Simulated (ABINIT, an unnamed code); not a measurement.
# Ba2H3I (P-3m1): Bethe-Salpeter spectra with ABINIT, part 3 of 3

Aim: the absorption spectrum of Ba2H3I (P-3m1) with electron-hole interaction, and what each part of the kernel does.

ABINIT 10.8.3.22 (patched build) and the unnamed code; LDA and many-body steps on it, plane waves. Known limits of the many-body steps: not at the basis limit; no spin-orbit coupling; coarse k mesh; bindings not settled in the k mesh.

So far. Step 9 (Dielectric constant by perturbation theory): The field response gives a mean ε∞ of 4.71, which the model screening below takes as its input. Step 11 (Empty states on the mesh, 3×3×2 mesh, 33 bands): On this mesh the gap is 2.435 eV.

### Step 13. Empty states on the mesh, 3×3×2 mesh, 33 bands

This step: DFT, LDA, plane waves, norm-conserving pseudopotentials.

File run.abi:

```
acell 3*1.0 Angstrom
rprim 
  4.536403231722 0.000000000020 0.000000000000
  -2.268201615878 3.928640440471 0.000000000000
  0.000000000000 0.000000000000 8.119554120000
ntypat 3
znucl 56 1 53
natom 6
typat 1 1 2 2 2 3
xred 
  0.666666666667 0.333333333333 0.684719380000
  0.333333333333 0.666666666667 0.315280620000
  0.666666666667 0.333333333333 0.356100520000
  0.333333333333 0.666666666667 0.643899480000
  0.000000000000 0.000000000000 0.500000000000
  0.000000000000 0.000000000000 0.000000000000
pp_dirpath "pseudos"
pseudos "Ba.upf, H.upf, I.upf"
ecut 31
ngkpt 3 3 2
nshiftk 1
shiftk 0.11 0.21 0.31
kptopt 3
chksymbreak 0
iscf -2
irdden 1
istwfk *1
nband 33
nbdbuf 4
tolwfr 1e-09
nstep 60
prtvol 0
indata_prefix "in"
outdata_prefix "out"
tmpdata_prefix "tmp"
```

The run is started by

```bash
> abinit run.abi > log
```

Numbers of over 12 decimals in the logs are rounded to 6 here.

The log of the run:

```text
.Version 10.8.3.22 of ABINIT. v10.8.2 released Aug 2026.

 Symmetries : space group P-3 m 1 (#164); Bravais hP (primitive hexag.)
[... echo of the input left out ...]
== DATASET  1 ==================================================================
-   mpi_nproc: 1, omp_nthreads: -1 (-1 if OMP is not activated)

--- !DatasetInfo
iteration_state: {dtset: 1, }
dimensions: {natom: 6, nkpt: 18, mband: 33, nsppol: 1, nspinor: 1, nspden: 1, mpw: 8072, }
cutoff_energies: {ecut:  31.0, pawecutdg:  -1.0, }
[...]
0.23987    0.24068    0.24411    0.25345    0.27886    0.28510    0.29436    0.33961
   0.34716    0.36493    0.37800    0.41376    0.43249    0.43363    0.46542    0.46780
   0.50109
 prteigrs : prtvol=0 or 1, do not print more k-points.

== END DATASET(S) ==============================================================
================================================================================

 -outvars: echo values of variables after computation  --------
            nband          33
             nkpt          18
          spgroup         164
 [... the other variables as echoed above ...]

 Calculation completed.
```

This step gave:

* gap: 2.435 eV
* k of the valence top: 0.0367, 0.07, 0.155
* k of the conduction bottom: 0.0367, -0.2633, -0.345
* least direct gap: 2.773 eV
* k points computed: 18
* lowest point of the top converged band, above the valence top: 7.913 eV

On this mesh the gap is 2.435 eV.

### Step 14. Denser, shifted k mesh (3×3×2)

This step: Bethe-Salpeter equation on LDA with a scissors shift, plane waves, norm-conserving pseudopotentials.

Changes to run.abi since step 13:

```diff
@@ -24,10 +24,23 @@
 chksymbreak 0
-iscf -2
+istwfk *1
+occopt 1
+irdwfk 1
+optdriver 99
+bs_calctype 1
+mbpt_sciss 1.567 eV
+bs_loband 10
+nband 28
+bs_exchange_term 1
+bs_coulomb_term 21
+bs_coupling 0
+bs_algorithm 2
+bs_freq_mesh 0 10 0.1 eV
+zcut 0.15 eV
+ecuteps 3
+ecutwfn 15.5
+inclvkb 2
+mdf_epsinf 4.7
 irdden 1
-istwfk *1
-nband 33
-nbdbuf 4
-tolwfr 1e-09
-nstep 60
-prtvol 0
+bs_haydock_niter 300
+bs_haydock_tol -0.02 0
 indata_prefix "in"
```

The run is started by

```bash
> abinit run.abi > log
```

The log of the run:

```text
.Version 10.8.3.22 of ABINIT. v10.8.2 released Aug 2026.

 Symmetries : space group P-3 m 1 (#164); Bravais hP (primitive hexag.)
[... echo of the input left out ...]
== DATASET  1 ==================================================================
-   mpi_nproc: 1, omp_nthreads: -1 (-1 if OMP is not activated)

--- !DatasetInfo
iteration_state: {dtset: 1, }
dimensions: {natom: 6, nkpt: 18, mband: 28, nsppol: 1, nspinor: 1, nspden: 1, mpw: 2862, }
cutoff_energies: {ecut:  15.5, pawecutdg:  -1.0, }
[...]
0.1000   4.4605   0.0046   3.6501   0.0018   4.0392   0.0029
   0.2000   4.4652   0.0093   3.6519   0.0036   4.0420   0.0058
[...]
0.8000   4.5613   0.0404   3.6889   0.0151   4.1011   0.0243
   0.9000   4.5901   0.0466   3.6995   0.0171   4.1183   0.0277

== END DATASET(S) ==============================================================
================================================================================

 -outvars: echo values of variables after computation  --------
           etotal      0.0000000000E+00
            nband          28
             nkpt          18
          spgroup         164
 [... the other variables as echoed above ...]

 Calculation completed.
```

Numbers from this step:

| Property | Result |
| --- | --- |
| direct gap of the transition levels | 4.340 eV |
| transitions in the window | 1404 |
| Coulomb term of one mesh cell | 0.6321 eV |

### Step 15. First band above the last

Changes to run.abi since step 14:

```diff
@@ -19,6 +19,6 @@
 ecut 31
-ngkpt 3 3 2
+ngkpt 3 3 1
 nshiftk 1
-shiftk 0.11 0.21 0.31
-kptopt 3
+shiftk 0 0 0
+kptopt 1
 chksymbreak 0
@@ -30,17 +30,14 @@
 mbpt_sciss 1.567 eV
-bs_loband 10
-nband 28
+bs_loband 18
+nband 23
 bs_exchange_term 1
-bs_coulomb_term 21
+bs_coulomb_term 11
 bs_coupling 0
-bs_algorithm 2
-bs_freq_mesh 0 10 0.1 eV
+bs_algorithm 1
+bs_freq_mesh 0 7 0.05 eV
 zcut 0.15 eV
-ecuteps 3
+ecuteps 3.6
 ecutwfn 15.5
 inclvkb 2
-mdf_epsinf 4.7
-irdden 1
-bs_haydock_niter 300
-bs_haydock_tol -0.02 0
+irdscr 1
 indata_prefix "in"
```

The run is started by

```bash
> abinit run.abi > log
```

The log of the run:

```text
.Version 10.8.3.22 of ABINIT. v10.8.2 released Aug 2026.

 Symmetries : space group P-3 m 1 (#164); Bravais hP (primitive hexag.)
================================================================================
 Values of the parameters that define the memory need of the present run
     intxc =       0    ionmov =       0      iscf =       7    lmnmax =       6
     lnmax =       6     mgfft =      60  mpssoang =       3    mqgrid =    3001
     natom =       6  nloc_mem =       1    nspden =       1   nspinor =       1
    nsppol =       1      nsym =      12    n1xccc =    2501    ntypat =       3
    occopt =       1   xclevel =       1
-    mband =          23        mffmem =           1         mkmem =           3
       mpw =        2901          nfft =       61440          nkpt =           3
================================================================================
  Rough estimation (10% accuracy) of disk space for files :
================================================================================

--------------------------------------------------------------------------------
------------- Echo of variables that govern the present computation ------------
--------------------------------------------------------------------------------
 -outvars: echo values of preprocessed input variables --------
            acell      1.8897261259E+00  1.8897261259E+00  1.8897261259E+00 Bohr

     bs_algorithm           1
     bs_freq_mesh      0.00000000E+00  2.57245255E-01  1.83746611E-03 Hartree
        bs_loband          18
      chksymbreak           0
             ecut      1.55000000E+01 Hartree
          ecuteps      3.60000000E+00 Hartree
          ecutwfn      1.55000000E+01 Hartree
-          fftalg         112
           irdscr           1
[...]
3)     3.33333333E-01  3.33333333E-01  0.00000000E+00       0.22222

 Together with 12 symmetry operations and time-reversal symmetry
 yields     9 points in the full Brillouin Zone.

 vcoul_init : cutoff-mode = AUXILIARY_FUNCTION
 q-points for optical limit:   1
     1)      0.000010    0.000020    0.000030
 setmesh: FFT mesh size selected  =    20x   20x   45
          total number of points  =        18000

 ==== Fundamental parameters for the solution of the Bethe-Salpeter equation: ====
 Algorithm: Direct diagonalization.
 Dimension of the v, W matrices,  npweps  = 337
 Cutoff for the wavefunctions,    npwwfn  = 2901
 Number of k-points in the IBZ,   nkibz   = 3
 Highest empty band included,     nband   = 23
 === Spin UP ===
 Number of resonant transitions          0
 Lowest occupied state                   18
 Highest occupied state                  15
 Lowest unoccupied state                 16
 Highest unoccupied state                23
 Minimum frequency [eV]           Emin    =   0.00
 Maximum frequency [eV]           Emax    =   7.00
 Frequency step [eV]              dE      =   0.05
 Lorentzian broadening [eV]       eta     =   0.15
 RPA L0 with KS energies and KS wavefunctions
 Scissors operator energy [eV] =          1.57
 Local fields effects (v term) included
 Excitonic effects (W term) included
 Full W_GG' included
 W is read from an external SCR file
 Resonant-only calculation (Hermitian case)

 Calculating epsilon_Macro(q-->0,w), along the following directions:
 q = (  1.181575  0.000000  0.000000) [r.l.u.]
 q = (  0.000000  1.181575  0.000000) [r.l.u.]
 q = (  0.000000  0.000000  2.442031) [r.l.u.]
 q = (  1.364365 -0.682183  0.000000) [r.l.u.]
 q = (  0.000000  1.181575  0.000000) [r.l.u.]
 q = (  0.000000  0.000000  2.442031) [r.l.u.]
 Number of electrons calculated from density =   29.9991; Expected =   30.0000
 average of density, n =  0.030720
 r_s =    1.9807
 omega_plasma =   16.9071 [eV]

. Writing resonant excitonic Hamiltonian on file out_BSR; file size=   0.00 [Gb].

--- !ERROR
message: |
    Wrong number of transitions: my_hsize= 0

--- from the log ---
Wrong number of transitions: my_hsize= 0
```

The run stopped with an error.

The program's words: Wrong number of transitions: my_hsize= 0

The fault put into this input: a window without a filled band.

### Step 16. The runs together

```csv
run,mesh,transitions,broadening (eV),direct gap (eV),lowest state (eV),binding (eV),mesh cell's term (eV),tallest peak (eV),height
excitons,3×3×1,648,0.15,4.039,3.428,0.611,0.757,5.60,9.40
triplet (no exchange term),3×3×1,360,0.15,4.039,3.398,0.641,0.757,-,-
beyond Tamm-Dancoff,3×3×1,360,0.15,4.039,3.430,0.609,0.757,3.50,8.71
RPA with local fields (no direct term),3×3×1,648,0.15,4.039,-,-,-,8.00,8.96
model screening,3×3×1,648,0.15,4.039,-,-,0.796,3.50,8.86
"denser, shifted k mesh (3×3×2)",3×3×2,1404,0.15,4.340,-,-,0.632,5.80,9.81
"denser, shifted k mesh (3×3×2)",3×3×2,1404,0.15,4.340,-,-,0.632,5.80,9.81
```

### Step 17. Summary of results

```
excitons                               : lowest state 3.428 eV (not settled in the k mesh)
triplet (no exchange term)             : lowest state 3.398 eV (not settled in the k mesh)
beyond Tamm-Dancoff                    : lowest state 3.430 eV (not settled in the k mesh)
RPA with local fields (no direct term) : tallest peak 8.0 eV
model screening                        : tallest peak 3.5 eV
denser, shifted k mesh (3×3×2)         : tallest peak 5.8 eV
denser, shifted k mesh (3×3×2)         : tallest peak 5.8 eV
```

On the 3×3×1 mesh the lowest exciton lies at 3.428 eV, 0.611 eV below the direct gap; one cell of the mesh carries a screened Coulomb term of 0.76 eV by a cubic estimate, rough for this lattice, so this binding is not shown settled. That state is dark or weak; the first strong one lies at 3.522 eV. Bindings below are those of the lowest state. Triplet (no exchange term), against «excitons (3×3×1)»: the lowest state moves by −0.029 eV (keys changed: bs_loband, nband, bs_exchange_term and bs_freq_mesh). Triplets are dark. Beyond Tamm-Dancoff, against «excitons (3×3×1)»: the lowest state stays within 0.01 eV (keys changed: bs_loband, nband, bs_coupling and bs_freq_mesh). RPA with local fields (no direct term), against «excitons (3×3×1)»: the tallest peak goes from 5.60 eV to 8.00 eV (keys changed: bs_coulomb_term, bs_algorithm, bs_haydock_niter and bs_haydock_tol). Model screening, against «excitons (3×3×1)»: the tallest peak goes from 5.60 eV to 3.50 eV (keys changed: bs_coulomb_term, bs_algorithm, irdscr, mdf_epsinf, irdden, bs_haydock_niter and bs_haydock_tol). Denser, shifted k mesh (3×3×2), against «model screening (3×3×1)»: the tallest peak goes from 3.50 eV to 5.80 eV (keys changed: ngkpt, shiftk, kptopt, nband, ecuteps and the band window). Denser, shifted k mesh (3×3×2), against «denser, shifted k mesh (3×3×2)»: the tallest peak stays. For «beyond Tamm-Dancoff» the program prints the energy to 0.01 eV alone, so further digits and smaller shifts mean nothing. A rigid shift treats all transitions alike. In the G0W0 table the openings from the upper filled bands to the empty bands at the same k run from +1.48 to +1.75 eV (median +1.66), where the shift is +1.57 eV, so peaks stand off by such differences. Lines within a few meV of each other can be one level split by numerical noise, or distinct levels. Screening is static and electronic alone, and only transitions inside the band window count. The 3×3×1 mesh is coarse for this cell, which bears on the long-range parts of exchange and screening. The many-body steps are scalar-relativistic: spin-orbit coupling is not in them.

[Paths, hosts, dates, memory and timing lines, banners, echoed tables and standing remarks are left out of the program output.]

[Logs are printed without paths, hosts, clocks, repeated set-up lines and the standing remarks that a program may print on its own settings, such as how far it seeks lower states.]

[Runs of the session that timed out or met a known fault of the program may be left out.]

[Hosts, paths, dates, database ids (printed as entryN), source tags and the programs' standing remarks are cut or masked in the printed files.]

[G0W0 gaps are taken among the corrected bands and points alone; a level outside them can change the order at an edge.]

[Where the unnamed code stands beside ABINIT at settings called matched, ABINIT's density can come from a denser mesh and the files from another edition; pairs whose starting gaps differed by over 0.03 eV were left out, so agreement reads better than it is.]
